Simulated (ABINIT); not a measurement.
# Optical constants, absorbed share and front coating of a CdF₂ film just above the computed direct edge

## Problem

A smooth film of CdF₂ in the cubic fluorite structure lies on a transparent substrate and is lit from air at normal incidence. The photon energy is somewhat above the least direct gap, as computed. Whoever designs an absorbing film, or extracts an absorption coefficient from a measured one, must know whether rays suffice or the interference of the two faces has to be followed.

The optical constants are computed, not measured. The starting structure of one or more of the runs came from the Crystallography Open Database.

| quantity | symbol | value | unit | origin |
| --- | --- | --- | --- | --- |
| origin of the cell | cell | measured (diffraction) | – | structure |
| k-point mesh of the calculation | k | 9×9×9 | – | setting of the run |
| Lorentzian broadening of the spectrum | η | 0.04 | eV | setting of the run |
| least direct gap | E_g^dir | 3.442 | eV | computed [1] |
| photon energy | E | 3.862 | eV | chosen condition |
| ε₁ at that energy | ε_1 | 3.908 | – | computed [2] |
| ε₂ at that energy | ε_2 | 0.3117 | – | computed [2] |
| film thickness | d | 390 | nm | chosen condition |
| refractive index of the substrate | n_s | 1.45 | – | chosen condition |

[1] Computed: ABINIT 10.8.3, DFT, PBEsol, plane waves with norm-conserving potentials (PseudoDojo), scalar-relativistic, ground state, bands on a dense mesh and velocity matrix elements.

[2] Computed: ABINIT 10.8.3, DFT, PBEsol, plane waves with norm-conserving potentials (PseudoDojo), scalar-relativistic, independent-particle linear optical response without local fields.

Constants: hc = 1239.8 eV nm.

(a) Find the complex refractive index and the absorption depth.

(b) Find the share of the light absorbed in the film, adding intensities.

(c) Which quarter-wave layer on the front face would cancel its reflection, and how well?

(d) How much does interference change the absorbed share, and does the answer hold for a real CdF₂ film?

## The wave in the absorbing crystal

In a cubic, non-magnetic crystal ε is a scalar, and Maxwell's equations give for a field of time dependence e^{−iωt}

d²E/dz² + (ω/c)² ε E = 0.

The solution E ∝ exp(iNωz/c) requires N² = ε. With N = n + iκ,

n² − κ² = ε₁, 2nκ = ε₂, n² + κ² = |ε|.

Adding the first and third relations gives n; the second then gives κ:

|ε| = √(3.908² + 0.3117²) = 3.920

n = √((|ε| + ε₁)/2) = √((3.920 + 3.908)/2) = 1.978

κ = ε₂/(2n) = 0.3117/(2 × 1.978) = 0.07879

The intensity goes as |E|² = exp(−2κωz/c). Since ω/c = 2π/λ, this is e^{−αz} with α = 4πκ/λ:

λ = hc/E = 1239.8 eV nm / 3.862 eV = 321.0 nm

α = 4π × 0.07879/(321.0 nm) × 10⁷ nm/cm = 30800 cm⁻¹

The absorption depth 1/α is about 0.32 µm, a little less than the film thickness. One pass transmits

τ = e^{−αd} = exp(−30800 cm⁻¹ × 390×10⁻⁷ cm) = 0.301.

## Reflection at the two faces

At a boundary the tangential E and H are continuous, and H is proportional to NE. For a unit incident wave,

1 + r = t, N₁(1 − r) = N₂t,

so that

r = (N₁ − N₂)/(N₁ + N₂), R = |r|².

For the front face (air) and the back face (substrate):

R₁ = [(1.978 − 1)² + 0.07879²]/[(1.978 + 1)² + 0.07879²] = 0.9627/8.875 = 0.108

R₂ = [(1.978 − 1.45)² + 0.07879²]/[(1.978 + 1.45)² + 0.07879²] = 0.2850/11.76 = 0.0242

## Adding the intensities of all passes

The share 1 − R₁ enters. The first pass absorbs 1 − τ of it. The part R₂τ returns from the back face, and 1 − τ of that is absorbed on the way forward. A fraction R₁R₂τ² then starts the next round trip. Light entering the substrate is taken not to return. The geometric series gives

A = (1 − R₁)(1 − τ)(1 + R₂τ) Σ (R₁R₂τ²)^m = (1 − R₁)(1 − τ)(1 + R₂τ)/(1 − R₁R₂τ²).

The first pass alone gives

A₁ = (1 − 0.108)(1 − 0.301) = 0.624,

and all passes give

A = 0.6280/0.9998 = 0.628.

The later passes add little because the substrate's index is close enough to the film's to make R₂ small.

## The layer that cancels the front reflection

Let a lossless layer of index n_c cover the film, with face amplitudes r_a = (1 − n_c)/(1 + n_c) and r_b = (n_c − N)/(n_c + N). A quarter-wave layer reverses the sign of the wave returning from its lower face. Summing the multiple reflections gives

r = (r_a − r_b)/(1 − r_a r_b) = (N − n_c²)/(N + n_c²).

For real N this vanishes at n_c² = n:

n_c = √1.978 = 1.41

d_c = λ/(4n_c) = 321.0 nm/(4 × 1.41) = 56.9 nm

With κ kept, |r| ≈ κ/(2n) ≈ 0.02 remains, a reflectivity of roughly 4×10⁻⁴. The weak echo from the back face, about 0.002 in intensity, is not removed by this condition.

## Adding amplitudes

Let p = exp(4πiNd/λ) be the factor for one round trip. The front face reflects with −r₁ from inside, and entering and leaving through it gives (1 + r₁)(1 − r₁). Hence

r = r₁ + (1 − r₁²) r₂p Σ (−r₁r₂p)^m = (r₁ + r₂p)/(1 + r₁r₂p),

which is Airy's formula. The transmitted amplitude is summed in the same way. The optical thickness in half wavelengths is

2nd/λ = 2 × 1.978 × 390/321.0 = 4.81.

For p this ratio should be kept unrounded, because its distance from a whole number sets the phase. In the last row of the table the two columns hold R and T, not a real and an imaginary part.

amplitudes for the coherent sum: r = (r₁ + r₂p)/(1 + r₁r₂p), with R = ∣r∣², T = n_s∣t₁t₂∣²∣p∣/∣1 + r₁r₂p∣², t₁ = 1 + r₁, t₂ = 1 + r₂ (from n, κ, d and λ above):

| quantity | real part | imaginary part |
| --- | --- | --- |
| r₁ = (1 − N)/(1 + N) | −0.329 | −0.0178 |
| r₂ = (N − n_s)/(N + n_s) | 0.154 | 0.0194 |
| p = exp(4πiNd/λ) | 0.104 | −0.282 |
| R and T of the film | 0.0995 | 0.266 |

The absorbed share is what is neither reflected nor transmitted:

A = 1 − 0.0995 − 0.266 ≈ 0.635.

| quantity | by hand | reference | unit | hand value less reference |
| --- | --- | --- | --- | --- |
| absorbed share, all passes | 0.628 | 0.635 (a) | – | −0.0070 (−1.1 %) |
| absorbed share, single pass | 0.624 | 0.635 (a) | – | −0.011 (−1.7 %) |
| front-face reflectivity, against the reflectance of the whole film | 0.108 | 0.0995 (a) | – | +0.0085 (+8.5 %) |

(a) Exact coherent solution for the same film (Airy's formula with the complex index).

## What interference does here

The reference is the exact solution for the same flat film and the same constants. It tests the addition of intensities, not the constants.

Interference raises the absorbed share by 0.007, about 1 %. For the absorbed share of this film rays therefore suffice at that accuracy; its reflectance needs both faces and their relative phase. To see why, expand Airy's formula to first order in r₂p, neglecting the small phases of r₁ and r₂. With r₁ negative, r₂ positive and φ the phase of p, the interference terms are

ΔR ≈ −2(1 − R₁)√(R₁R₂) τ cos φ

ΔT ≈ +2T√(R₁R₂) τ cos φ

ΔA ≈ 2√(R₁R₂) τ cos φ (1 − R₁ − T).

The film is 0.19 of a half wavelength short of five, so cos φ ≈ 0.4 and the face reflections partly cancel. In round numbers ΔA ≈ 0.03 × 0.4 × 0.6 ≈ 0.007, which accounts for the miss. At other phases, with similar absorption, the change could reach about 0.02 either way.

The ray sum is the proper average if the thickness varies by more than a quarter wavelength in the film, or if the coherence length is shorter than the optical thickness, here under a micrometre.

## Does this describe a real CdF₂ film?

It does not at this wavelength. The photon lies 0.420 eV above the PBEsol direct gap, but semilocal functionals place the edge of this ionic fluoride far too low. Real CdF₂ is transparent here, and a clean film would absorb almost nothing. The numbers describe the computed crystal, as sampled on this mesh.

Even for that crystal, ε₁ and ε₂ are less certain than the optics. The conduction band is strongly curved near its minimum, and a 9×9×9 mesh samples the region thinly. Transition energies at neighbouring mesh points can then lie further apart than the broadening of 0.04 eV, so that the spectrum near the edge may break up into separate peaks and ε₂ between them may be off by a large fraction of its value. An error of only 30 % in ε₂ would already move A by about 0.1, far more than interference moves it.

The next calculation should be quasiparticle bands (GW) on a denser mesh, followed by the Bethe–Salpeter equation for excitons. At the present photon energy the higher edge would lower α and A almost to zero. It would also lower n, and with it R₁ and the ideal coating index, so the coating would become thicker. To pose the same problem for the real crystal, the photon energy must be raised above the corrected direct edge, with a substrate still transparent there. Excitons would then strengthen the absorption near the edge.

Wall times in the study that this comes from, which may hold more runs than are used here (ABINIT, PBEsol, CdF2, 3 atoms, k-mesh 9×9×9, cutoff 90 Ry), on shared hosts:

| run | hardware | wall time |
| --- | --- | --- |
| SCF | 2 MPI ranks of Arm Neoverse V2 | 1.8 min |
| optical spectrum | 2 threads of Arm Neoverse V2 | 0.59 s |

Each time is that of one step. Some steps read the files of earlier runs, which need not all be listed here.
